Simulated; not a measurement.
# EuCu2Sn2: parallel and opposed starts, part 2 of 2

Aim: find out whether EuCu2Sn2 carries moments, and which collinear order costs least.

Plane-wave spin-polarised DFT; first run at PBEsol with U = 6 eV on Eu f; each input names its own settings.

So far, largest site moment (μB): step 2 (start 1: ferro +) 6.91; step 3 (run 2 (antiferro q=(0,1/2,1/2) +−)) 6.92; step 4 (run 3 (antiferro q=(1/2,1/2,1/2) +−)) 6.91.

In doubt: couplings from runs with rigid moments are approximate, which bears on exchange couplings and what follows from them.

**5. Run 4 (antiferro q=(1/2,1/2,0) +−)**

Level of this step: PBEsol with U = 6 eV on Eu f; plane-wave spin-polarised DFT, collinear, default PAW files, self-consistent single point.

The density is converged from the given moments; the state reached depends on that start.

This order needs a doubled cell of 10 atoms.

This run holds the same structure in another cell (c 6.435 → 4.757 Å, α 50.9 → 108.7°, β 44.9 → 107.4°).

input.yaml reads:

```yaml
crystal:
  lattice:
    - [11.1735131896, -4.29032242, 0.0]
    - [11.1735131896, 0.0, 0.0]
    - [-1.5245850543, 0.0, 4.5056535195]
  atoms:
    - { symbol: Eu, position: [0.0, 0.0, 0.0], spin: 7.0 }
    - { symbol: Eu, position: [0.5, 0.0, 0.0], spin: -7.0 }
    - { symbol: Cu, position: [0.0, 0.25785662, 0.85591815] }
    - { symbol: Cu, position: [0.5, 0.25785662, 0.85591815] }
    - { symbol: Cu, position: [0.0, 0.74214338, 0.14408185] }
    - { symbol: Cu, position: [0.5, 0.74214338, 0.14408185] }
    - { symbol: Sn, position: [0.0, 0.64098074, 0.57185733] }
    - { symbol: Sn, position: [0.5, 0.64098074, 0.57185733] }
    - { symbol: Sn, position: [0.0, 0.35901926, 0.42814267] }
    - { symbol: Sn, position: [0.5, 0.35901926, 0.42814267] }
magnetization:
  spin_polarized: true
kpoints:
  mp_grid: { grid: [4, 8, 8] }
hamiltonian:
  xc: pbesol
  hubbard:
    sites: [{ species: Eu, l: f, u_eff: 6.0 }]
    projectors: ortho-atomic
scf:
  occupations: { method: fermi_dirac, width: 0.1 }
checkpoint:
  write: ground.run
  compress: false
  write_wavefunctions: false
  write_every: 100000
```

Launch:

```
$ dft run input.yaml --threads 4 --pin off --max-ram 8192MiB --backend cpu --events-out ev --progress --plain --runs-dir out
```

Numbers of over 12 decimals in the logs are rounded to 6 here.

The program printed:

```text
[...]
Crystal: 10 atoms, lattice volume = 215.992 Å³
Basis set: ecut = 420 eV, 4215 PW (Γ), FFT grids on a1−a2, a2+a3, a3
Bands: 108, of which v1, the nominal top of the filled ones, is band 83 counted from 1 (82 counted from 0)
Symmetry: 4 space group operations
[...]
k-points: 86 of 256
[...]
Free energy (F): -67486.368891 eV
[...]
Internal energy: -67486.227631 eV  (E = F + TS)
E sigma→0 (E₀):  -67486.298261 eV
Entropy (-TS):   -0.141260 eV (-14.126 meV/atom)
Fermi energy:    12.402435 eV
[...]
Occupation matrices written to <dir>
[key lines of the parts left out:]
SCF converged after 19 iterations (11 of them in the search for the orbital order of the open f shells)
Magnetization: -0.0000 μB (83.0000 up, 83.0000 down)
```

Run time: 2.3 min. Hardware: 4 threads of Intel Xeon Platinum 8559C (Emerald Rapids), shared host; peak memory 3.2 GiB.

The run ends antiferromagnetic, with moments up to 6.91 μB.

**6. Run 5 (antiferro q=(0,0,1/2) +−)**

This order needs a doubled cell of 10 atoms.

This run holds the same structure in another cell (a 11.969 → 5.984 Å, b 11.174 → 5.984 Å, c 4.757 → 9.513 Å, α 108.7 → 107.4°, γ 21.0 → 42.0°).

input.yaml, the sections that differ from step 5:

```yaml
crystal:
  lattice:
    - [5.5867565948, -2.14516121, 0.0]
    - [5.5867565948, 2.14516121, 0.0]
    - [-3.0491701086, 0.0, 9.011307039]
  atoms:
    - { symbol: Eu, position: [0.0, 0.0, 0.0], spin: 7.0 }
    - { symbol: Eu, position: [0.0, 0.0, 0.5], spin: -7.0 }
    - { symbol: Cu, position: [0.25785662, 0.25785662, 0.427959075] }
    - { symbol: Cu, position: [0.25785662, 0.25785662, 0.927959075] }
    - { symbol: Cu, position: [0.74214338, 0.74214338, 0.072040925] }
    - { symbol: Cu, position: [0.74214338, 0.74214338, 0.572040925] }
    - { symbol: Sn, position: [0.64098074, 0.64098074, 0.285928665] }
    - { symbol: Sn, position: [0.64098074, 0.64098074, 0.785928665] }
    - { symbol: Sn, position: [0.35901926, 0.35901926, 0.214071335] }
    - { symbol: Sn, position: [0.35901926, 0.35901926, 0.714071335] }
kpoints:
  mp_grid: { grid: [8, 8, 4] }
# magnetization, hamiltonian, scf, checkpoint: as in step 5
```

The program printed:

```text
[...]
Crystal: 10 atoms, lattice volume = 215.992 Å³
Basis set: ecut = 420 eV, 4205 PW (Γ)
Bands: 108, of which v1, the nominal top of the filled ones, is band 83 counted from 1 (82 counted from 0)
Symmetry: 4 space group operations
[...]
k-points: 78 of 256
[...]
Free energy (F): -67486.371216 eV
[...]
Internal energy: -67486.229879 eV  (E = F + TS)
E sigma→0 (E₀):  -67486.300548 eV
Entropy (-TS):   -0.141336 eV (-14.134 meV/atom)
Fermi energy:    12.402184 eV
[...]
Occupation matrices written to <dir>
[key lines of the parts left out:]
SCF converged after 20 iterations (11 of them in the search for the orbital order of the open f shells)
Magnetization: -0.0000 μB (83.0000 up, 83.0000 down)
```

The job ended after 2.2 min (4 threads; peak memory 3 GiB).

The run ends antiferromagnetic, with moments up to 6.92 μB, 0.281 meV an atom below the first run in free energy.

**7. Run 6 (antiferro q=(0,1/2,0) +−)**

This order needs a doubled cell of 10 atoms.

This run holds the same structure in another cell (b 5.984 → 11.969 Å, c 9.513 → 4.757 Å).

input.yaml, the sections that differ from step 6:

```yaml
crystal:
  lattice:
    - [5.5867565948, -2.14516121, 0.0]
    - [11.1735131896, 4.29032242, 0.0]
    - [-1.5245850543, 0.0, 4.5056535195]
  atoms:
    - { symbol: Eu, position: [0.0, 0.0, 0.0], spin: 7.0 }
    - { symbol: Eu, position: [0.0, 0.5, 0.0], spin: -7.0 }
    - { symbol: Cu, position: [0.25785662, 0.12892831, 0.85591815] }
    - { symbol: Cu, position: [0.25785662, 0.62892831, 0.85591815] }
    - { symbol: Cu, position: [0.74214338, 0.37107169, 0.14408185] }
    - { symbol: Cu, position: [0.74214338, 0.87107169, 0.14408185] }
    - { symbol: Sn, position: [0.64098074, 0.32049037, 0.57185733] }
    - { symbol: Sn, position: [0.64098074, 0.82049037, 0.57185733] }
    - { symbol: Sn, position: [0.35901926, 0.17950963, 0.42814267] }
    - { symbol: Sn, position: [0.35901926, 0.67950963, 0.42814267] }
kpoints:
  mp_grid: { grid: [8, 4, 8] }
# magnetization, hamiltonian, scf, checkpoint: as in step 6
```

The program printed:

```text
[...]
Crystal: 10 atoms, lattice volume = 215.992 Å³
Basis set: ecut = 420 eV, 4203 PW (Γ)
Bands: 108, of which v1, the nominal top of the filled ones, is band 83 counted from 1 (82 counted from 0)
Symmetry: 2 space group operations
[...]
k-points: 132 of 256
[...]
Free energy (F): -67486.368591 eV
[...]
Internal energy: -67486.227818 eV  (E = F + TS)
E sigma→0 (E₀):  -67486.298204 eV
Entropy (-TS):   -0.140772 eV (-14.077 meV/atom)
Fermi energy:    12.404061 eV
[...]
Occupation matrices written to <dir>
[key lines of the parts left out:]
SCF converged after 22 iterations (12 of them in the search for the orbital order of the open f shells)
Magnetization: -0.0000 μB (83.0000 up, 83.0000 down)
```

Elapsed: 4.1 min, on 4 threads; peak memory 4.5 GiB.

The run ends antiferromagnetic, with moments up to 6.92 μB.

**8. Energies of the orders**

Lowest of the starts tried; no proof of the ground state. Ranking, by row:

| typed order | final state | order kept | energy over the lowest (meV an atom) | energy (meV a magnetic atom) | largest moment (μB) | net moment (μB a cell) | atoms |
| --- | --- | --- | --- | --- | --- | --- | --- |
| antiferro q=(0,0,1/2) +- | antiferromagnetic | yes | 0 | 0 | 6.918 | 0 | 10 |
| antiferro q=(0,1/2,1/2) +- | antiferromagnetic | yes | 0.143 | 0.714 | 6.915 | 0 | 10 |
| antiferro q=(1/2,1/2,0) +- | antiferromagnetic | yes | 0.232 | 1.162 | 6.914 | 0 | 10 |
| antiferro q=(0,1/2,0) +- | antiferromagnetic | yes | 0.263 | 1.313 | 6.915 | 0 | 10 |
| ferro + | ferromagnetic | yes | 0.281 | 1.405 | 6.914 | 7.089 | 5 |
| antiferro q=(1/2,1/2,1/2) +- | antiferromagnetic | yes | 0.33 | 1.648 | 6.914 | 0 | 10 |

**9. Do the couplings give these energies?**

Couplings from a run on the lowest state (rigid moments), for some of the shells:

| pair | distance (Å) | mean J (meV) | range within the shell (meV) |
| --- | --- | --- | --- |
| Eu–Eu | 4.29 | 0.111 | 0 |
| Eu–Eu | 4.76 | -0.145 | 0 |
| Eu–Eu | 5.98 | 0.0458 | 0 |
| Eu–Eu | 6.41 | 0.00481 | 0 |
| Eu–Eu | 6.43 | -0.0168 | 0 |
| Eu–Eu | 8.52 | 0.0300 | 0 |
| Eu–Eu | 8.58 | -0.00446 | 0 |
| Eu–Eu | 8.69 | -0.0212 | 0 |
| Eu–Eu | 8.84 | -0.0957 | 0 |
| Eu–Eu | 9.51 | -0.0307 | 0 |
| Eu–Eu | 9.60 | -0.0178 | 0 |
| Eu–Eu | 10.60 | 0.0430 | 0 |
| Eu–Eu | 10.65 | 0.0184 | 0 |

With E = −Σ J e·e over ordered pairs, summed pair by pair out to 11.48 Å, the orders cost (meV a magnetic atom):

| typed order | self-consistent | from the couplings |
| --- | --- | --- |
| antiferro q=(0,0,1/2) +- | 0.0 | 0.0 |
| antiferro q=(0,1/2,1/2) +- | 0.7 | 0.8 |
| antiferro q=(1/2,1/2,0) +- | 1.2 | 0.9 |
| antiferro q=(0,1/2,0) +- | 1.3 | 1.6 |
| ferro + | 1.4 | 1.2 |
| antiferro q=(1/2,1/2,1/2) +- | 1.6 | 1.1 |

**10. What came out**

| Property | Result |
| --- | --- |
| lowest state found | antiferromagnetic (typed antiferro q=(0,0,1/2) +−) |
| largest site moment in that state | 6.92 μB |
| net moment a cell in that state | 0 μB |
| next state | antiferromagnetic, 0.714 meV a magnetic atom higher |

Of the runs that finished, the antiferromagnetic state from the start «antiferro q=(0,0,1/2) +−» lies lowest, with moments up to 6.92 μB, 0.71 meV a magnetic atom below the next, another antiferromagnetic state. The two lowest states lie so close that the mesh, the functional or spin–orbit coupling could swap them. The moments on Eu change by no more than 1 % between the orders, so they keep their size. A coupling run on the lowest state with moments reads a negative rotation (-0.32 meV a cell at q = (0.12, 0.12, -0.50) of its cell, a point of a coarse mesh), so another order, collinear or not, may lie lower; for orders in the ranking the self-consistent energies outweigh this reading. The couplings rank the orders otherwise than the self-consistent runs; why was not tested.

What this leaves open: Only free energies at a smearing of 0.1 eV are compared; with states at the Fermi level the differences shift at zero width. Only the starts of this study were tried; further patterns, canted and longer-period orders are not in the ranking. The cell is a computed entry of a database, at its computed volume; whether it is the phase that this substance takes at low temperature was not checked, so the results belong to this structure alone. The 4f shell is half filled, so it carries no orbital moment to first order.

[Logs and program files are shortened in this print: banners, set-up blocks, solver, clock and traceback lines can be left out without a mark of their own.]

[Logs are printed without paths, hosts, clocks, repeated set-up lines and the standing remarks that a program may print on its own settings, such as how far it seeks lower states.]

[Hosts, paths, dates, database ids (printed as entryN), source tags and the programs' standing remarks are cut or masked in the printed files.]

[Where a cell is said to come from a database of computed structures, the database is the Materials Project.]
